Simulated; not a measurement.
**The self-interstitial N_i (4-fold void) in GaN (F-43m) at charge −1**

One charge state (−1) of a self-interstitial in GaN (F-43m), run in a cell of 54 host atoms with 1 N put in.

Main program and level: unnamed code; plane-wave PAW DFT, r2SCAN and HSE06; relaxation and single points of a defect supercell at fixed charge in a uniform background.

This is a report of a sequence of runs, with most program output left out.

**1. Set-up**

The cell holds 55 atoms: 27 Ga and 28 N. Cell: a = 9.542 Å, b = 9.542 Å, c = 9.542 Å, α = 60.0°, β = 60.0°, γ = 60.0°. It derives from GaN (space group F-43m). Nearest the centre at fractional (0.167, 0.833, 0.833): N55 at 0.00 Å, N14 at 1.95 Å, N6 at 1.95 Å, N36 at 1.95 Å, N18 at 1.95 Å, Ga35 at 2.25 Å, Ga23 at 2.25 Å, Ga13 at 2.25 Å. The cell carries charge −1.

As a file:

```xyz
55
Lattice="0.0000 6.7473 6.7473 6.7473 0.0000 6.7473 6.7473 6.7473 0.0000" Properties=species:S:1:pos:R:3 pbc="T T T"
Ga    0.0000    0.0000    0.0000
N     1.1245    1.1245    1.1245
Ga    2.2491    2.2491    0.0000
N     3.3736    3.3736    1.1245
Ga    4.4982    4.4982    0.0000
N     5.6227    5.6227    1.1245
Ga    2.2491    0.0000    2.2491
N     3.3736    1.1245    3.3736
Ga    4.4981    2.2491    2.2491
N     5.6228    3.3736    3.3736
Ga    6.7473    4.4982    2.2491
N     7.8719    5.6227    3.3736
Ga    4.4982    0.0000    4.4982
N     5.6227    1.1245    5.6227
Ga    6.7473    2.2491    4.4982
N     7.8719    3.3736    5.6227
Ga    8.9964    4.4982    4.4982
N    10.1209    5.6227    5.6227
Ga    0.0000    2.2491    2.2491
N     1.1245    3.3736    3.3736
Ga    2.2491    4.4981    2.2491
N     3.3736    5.6228    3.3736
Ga    4.4982    6.7473    2.2491
N     5.6227    7.8719    3.3736
Ga    2.2491    2.2491    4.4981
N     3.3736    3.3736    5.6228
Ga    4.4981    4.4981    4.4981
N     5.6228    5.6228    5.6228
Ga    6.7473    6.7473    4.4981
N     7.8719    7.8719    5.6228
Ga    4.4982    2.2491    6.7473
N     5.6227    3.3736    7.8719
Ga    6.7473    4.4981    6.7473
N     7.8719    5.6228    7.8719
Ga    8.9964    6.7473    6.7473
N    10.1209    7.8719    7.8719
Ga    0.0000    4.4982    4.4982
N     1.1245    5.6227    5.6227
Ga    2.2491    6.7473    4.4982
N     3.3736    7.8719    5.6227
Ga    4.4982    8.9964    4.4982
N     5.6227   10.1209    5.6227
Ga    2.2491    4.4982    6.7473
N     3.3736    5.6227    7.8719
Ga    4.4981    6.7473    6.7473
N     5.6228    7.8719    7.8719
Ga    6.7473    8.9964    6.7473
N     7.8719   10.1209    7.8719
Ga    4.4982    4.4982    8.9964
N     5.6227    5.6227   10.1209
Ga    6.7473    6.7473    8.9964
N     7.8719    7.8719   10.1209
Ga    8.9964    8.9964    8.9964
N    10.1209   10.1209   10.1209
N    11.2454    6.7473    6.7473
```

Screening for the image-charge correction: ε∞ = 6.00, ε0 = 10.56, computed on the host (DFPT, PBEsol).

The cell's shortest repeat is 9.5 Å.

Spin is on, and the cell's moment is fixed at 2 μB.

**2. Relaxing the atoms, r2SCAN**

Random displacements of about 0.05 Å break the site symmetry at the start, so that the relaxation can reach a distorted minimum if there is one. Forces are taken on a 2×2×2 shifted mesh. The cell holds 1 electron more than the neutral one, with a uniform background that keeps it neutral on the whole. The moment is locked at 2 μB to get this spin state; other moments, where tried, are runs of their own.

The input, qm1_M2.relax/input.yaml:

```yaml
crystal:
  lattice:
    - [0.0, 2.24909695, 2.24909695]
    - [2.24909695, 0.0, 2.24909695]
    - [2.24909695, 2.24909695, 0.0]
  atoms:
    - { symbol: Ga, position: [0.0, 0.0, 0.0] }
    - { symbol: "N", position: [0.25, 0.25, 0.25] }
  supercell: [3, 3, 3]
  defects:
    - { interstitial: { symbol: "N", position: [0.166667, 0.833333, 0.833333] } }
total_charge: -1
basis:
  ecutwfc: 500
  xc_grid: 2
hamiltonian:
  xc: r2scan
  pseudopotentials: { kind: paw, paw: { folder: soft_1 } }
kpoints:
  mp_grid: { grid: [2, 2, 2], shift: [0.5, 0.5, 0.5] }
magnetization:
  spin_polarized: true
  initial_magnetization: 2
  spin_locking: { lock_magnetization: hard }
scf:
  occupations: { method: fixed }
  max_iter: 60
output:
  forces: true
  charged_corrections:
    epsilon: 6.0
    static_epsilon: 10.56
    defect_position: [0.166667, 0.833333, 0.833333]
relax:
  f_tol: 0.02
  max_steps: 60
  random_displacement: { amplitude: 0.05, seed: 8180 }
checkpoint:
  write: "../qm1_M2.relax.run"
  compress: false
  write_wavefunctions: true
  write_every: 100000
```

Run with:

```console
> dft run input.yaml --threads 32 --pin off --max-ram 84787MiB --backend cuda --events-out ev --progress --plain --runs-dir out --max-vram 78GiB
```

Wall time 28 s (1 × NVIDIA GB200 with 32 threads of Arm Neoverse V2, shared host); peak memory 3.5 GiB.

Step by step:

```tsv
step	energy less that of the first step (eV)	largest force component (eV/Å)
1	0.0000	3.6789
2	-2.9176	2.1954
3	-3.8859	1.2299
4	-4.1783	0.6639
5	-4.5075	0.5968
6	-4.6867	0.4458
7	-4.7784	0.1326
8	-4.7969	0.1198
9	-4.8563	0.2994
10	-5.0170	0.5566
11	-5.2315	0.4820
12	-5.3838	0.9352
13	-5.6510	0.7473
14	-5.5215	1.2899
15	-5.7994	0.4638
16	-5.8064	0.3577
17	-5.8117	0.0292
18	-5.8117	0.0308
19	-5.8120	0.0225
20	-5.8121	0.0150
```

Relaxation step 14 was tried and not accepted.

The atoms that moved most (Å, from the sites as typed, ahead of the random displacement, the mean shift of all atoms taken out):

```tsv
atom	dx	dy	dz	length
N55	1.103	1.108	1.110	1.917
N36	-0.267	-0.021	-0.021	0.269
N2	0.226	-0.021	-0.022	0.228
N6	-0.020	-0.122	-0.021	0.125
N14	-0.019	-0.021	-0.121	0.125
Ga35	-0.095	-0.035	-0.035	0.107
Ga23	-0.074	0.025	-0.066	0.103
Ga31	-0.073	-0.067	0.025	0.103
```

The largest force component ends at 0.0150 eV/Å, within the tolerance of 0.02 eV/Å. The energy fell by 5.81 eV, counted from the randomly displaced start.

Neighbours of N55 at the end:

```tsv
atom	distance (Å)
Ga19	1.924
Ga23	1.926
Ga31	1.927
Ga1	1.931
N24	2.347
N32	2.349
N6	2.354
N14	2.356
```

**3. Single point**

This run also reports how far each state near the gap is spread, and the spin density at the nuclei.

The input, qm1_M2.semi/input.yaml:

```yaml
crystal:
  checkpoint: "../qm1_M2.relax.run"
  host: checkpoint
total_charge: -1
basis:
  ecutwfc: 500
  xc_grid: 2
hamiltonian:
  xc: r2scan
  pseudopotentials: { kind: paw, paw: { folder: soft_1 } }
kpoints:
  mp_grid: { grid: [2, 2, 2], shift: [0.5, 0.5, 0.5] }
magnetization:
  spin_polarized: true
  initial_magnetization: 2
  spin_locking: { lock_magnetization: hard }
scf:
  occupations: { method: fixed }
  max_iter: 60
output:
  forces: true
  charged_corrections:
    epsilon: 6.0
    static_epsilon: 10.56
    defect_position: [0.166667, 0.833333, 0.833333]
  eigenvalues: true
  eigenstates: { localisation: true }
  efg: {}
checkpoint:
  read: "../qm1_M2.relax.run"
  write: "../qm1_M2.semi.run"
  compress: false
  write_wavefunctions: false
  write_every: 100000
```

Elapsed: 5 s, on 1 × NVIDIA GB200 with 32 threads; peak memory 3.1 GiB.

States next to the filling edge at the first k-point, on the run's own zero (eigenstates.tsv). The participation number counts the atoms that a state is spread over, of 55; bands count from 0.

```tsv
spin	band	energy (eV)	occupation	participation	largest share on	share
down	239	8.918	1.00	33.0	N24	0.06
down	240	9.104	1.00	31.6	N2	0.07
down	241	9.117	1.00	30.1	N32	0.07
down	242	9.545	1.00	32.8	N38	0.06
down	243	9.550	1.00	32.1	N36	0.07
down	244	10.554	1.00	5.5	N55	0.36
down	245	11.664	0.00	5.3	N55	0.40
down	246	11.813	0.00	5.2	N55	0.40
down	247	12.495	0.00	53.5	N20	0.02
down	248	14.214	0.00	51.3	Ga17	0.03
down	249	14.234	0.00	50.3	Ga17	0.03
up	241	9.041	1.00	34.2	N2	0.06
up	242	9.471	1.00	32.1	N36	0.07
up	243	9.484	1.00	33.7	N38	0.06
up	244	9.920	1.00	6.5	N55	0.35
up	245	10.173	1.00	7.1	N55	0.31
up	246	10.291	1.00	6.7	N55	0.31
up	247	12.449	0.00	52.9	N20	0.02
up	248	14.181	0.00	51.9	Ga17	0.03
up	249	14.195	0.00	50.2	Ga17	0.03
up	250	14.240	0.00	50.2	Ga17	0.03
up	251	14.309	0.00	45.8	Ga45	0.04
```

Under r2SCAN at the first k-point of a 2×2×2 shifted mesh, the highest filled state is spin down, spread over 5 of 55 atoms, and the lowest empty one, 1.11 eV above it, is spin down, spread over 5 of 55 atoms.

The largest moments in the atoms' spheres: N55 0.90, N24 0.17, N32 0.17, N6 0.16, N14 0.16, N42 0.01 μB.

Isotropic hyperfine couplings from the contact spin densities (Fermi contact term with core polarisation, no dipolar part), the largest:

```tsv
atom	isotope	distance from the centre (Å)	contact spin density (e/Å³)	A (MHz)
Ga23	69Ga	2.18	-1.36	-108.7
Ga31	69Ga	2.19	-1.36	-108.5
Ga19	69Ga	3.84	-1.35	-107.8
Ga1	69Ga	2.28	-1.35	-107.5
N24	14N	3.79	1.00	24.0
N32	14N	3.80	0.996	23.8
N6	14N	1.99	0.976	23.4
N14	14N	2.00	0.971	23.2
N55	14N	1.92	0.852	20.4
Ga33	69Ga	5.00	0.0521	4.2
```

**4. Single point on the relaxed structure, HSE06**

Exact exchange opens the gap and lessens the self-interaction that spreads bound carriers; this run is a single point, since a relaxation would cost many times more. This run also reports how far each state near the gap is spread, and the spin density at the nuclei.

qm1_M2.hybm/input.yaml, as its differences from qm1_M2.semi/input.yaml of step 3:

```diff
@@ -5,6 +5,6 @@
 basis:
-  ecutwfc: 500
+  ecutwfc: 420
   xc_grid: 2
 hamiltonian:
-  xc: r2scan
+  xc: hse06
   pseudopotentials: { kind: paw, paw: { folder: soft_1 } }
@@ -29,4 +29,3 @@
 checkpoint:
-  read: "../qm1_M2.relax.run"
-  write: "../qm1_M2.semi.run"
+  write: "../qm1_M2.hybm.run"
   compress: false
```

Run time: 28 s. Hardware: 1 × NVIDIA GB200 with 32 threads; peak memory 4.2 GiB; 4 min of CPU time.

Under HSE06 at a 2×2×2 shifted mesh the largest force component on this structure is 0.19 eV/Å, so it isn't at rest in these settings.

Under HSE06 at the first k-point of a 2×2×2 shifted mesh, the highest filled state is spin down, spread over 6 of 55 atoms, and the lowest empty one, 2.07 eV above it, is spin down, spread over 5 of 55 atoms.

The largest moments in the atoms' spheres: N55 0.94, N24 0.16, N32 0.16, N6 0.16, N14 0.16, N42 0.01 μB.

Contact couplings A = (2/3) μ0 ge μB gN μN ρs / (2S h), for each element's most abundant magnetic isotope:

```tsv
atom	isotope	distance from the centre (Å)	contact spin density (e/Å³)	A (MHz)
Ga23	69Ga	2.18	-1.44	-115.1
Ga31	69Ga	2.19	-1.44	-115.0
Ga1	69Ga	2.28	-1.43	-114.1
Ga19	69Ga	3.84	-1.43	-113.6
N24	14N	3.79	0.974	23.3
```

From the caveats of place-levels on the HSE06 run of this state at a 2×2×2 shifted mesh, each cut to its opening words:

- charge −1 (2 μB): how wide its charge is, is not read beside other atoms or cores, and a band state would take no correction
- charge −1 (2 μB): it set out from the moments of a save, which an earlier run chose
- charge −1 (2 μB): flagged: stability check not made

**5. What came out**

```json
{"charge": "−1", "total moment": "2.00 μB, locked in the input", "energy over the lowest state of this charge, uncorrected": "2.16 eV", "energy gained in the first finished relaxation of this state as set up": "5.81 eV, from the start as set up", "largest displacement from the places given at the start (r2SCAN)": "1.92 Å", "neighbours of N55 (r2SCAN)": "Ga 1.92, Ga 1.93, Ga 1.93, Ga 1.93, N 2.35, N 2.35, N 2.35, N 2.36 Å", "correction by place-levels, image charge and alignment (HSE06)": "0.07 eV", "highest filled state at the first k-point (r2SCAN, 2×2×2 shifted mesh)": "spin down, spread over 5 of 55 atoms", "lowest empty state at the first k-point (r2SCAN, 2×2×2 shifted mesh)": "1.11 eV above it, spin down, spread over 5 of 55 atoms", "largest moment in an atom's sphere (r2SCAN, 2×2×2 shifted mesh)": "0.90 μB on N55, 1.9 Å from the centre", "largest contact hyperfine coupling (r2SCAN, 2×2×2 shifted mesh)": "-109 MHz (69Ga, Ga23)", "highest filled state at the first k-point (HSE06, 2×2×2 shifted mesh)": "spin down, spread over 6 of 55 atoms", "lowest empty state at the first k-point (HSE06, 2×2×2 shifted mesh)": "2.07 eV above it, spin down, spread over 5 of 55 atoms", "largest moment in an atom's sphere (HSE06, 2×2×2 shifted mesh)": "0.94 μB on N55, 1.9 Å from the centre"}
```

**Reading.** At charge −1 the cell relaxes by 5.81 eV from its start (a figure that depends in part on that start) in its first finished relaxation; after the last one (r2SCAN) atoms stand up to 1.92 Å from the places given at the start; at the first k-point (r2SCAN, 2×2×2 shifted mesh) the highest filled state is spread over 5 of 55 atoms and the lowest empty one lies 1.11 eV above it. place-levels (HSE06) holds charge −1 at 0 μB (lowest) and 2 μB (2.12 eV over the lowest), and puts (0/−1) at 2.83 eV and (−1/−2) at 3.10 eV (with band filling) above the valence top, with a gap of 3.00 eV. Another run of this charge, with another spin or start, lies 2.16 eV lower under HSE06 at a 2×2×2 shifted mesh, so this is not the ground state. The energy fell by 5.812 eV from the randomly displaced start; against the sites as typed, N55 ends farthest off, by 1.92 Å, once the mean shift is taken out. N55 ends 1.92 Å from where it was put, so the defect's name tells the start alone. Limits (r2SCAN results): r2SCAN makes the gap too small and tends to spread out bound carriers.

[Logs are printed without paths, hosts, clocks, repeated set-up lines and the standing remarks that a program may print on its own settings, such as how far it seeks lower states.]

[Hosts, paths, dates, database ids (printed as entryN), source tags and the programs' standing remarks are cut or masked in the printed files.]

[A defect's name tells the site on which it was built; relaxed atoms can leave that site.]

[For some hosts the program warned that the k-mesh of the response run may be too coarse for force constants and the static dielectric constant; such warnings are not shown here.]
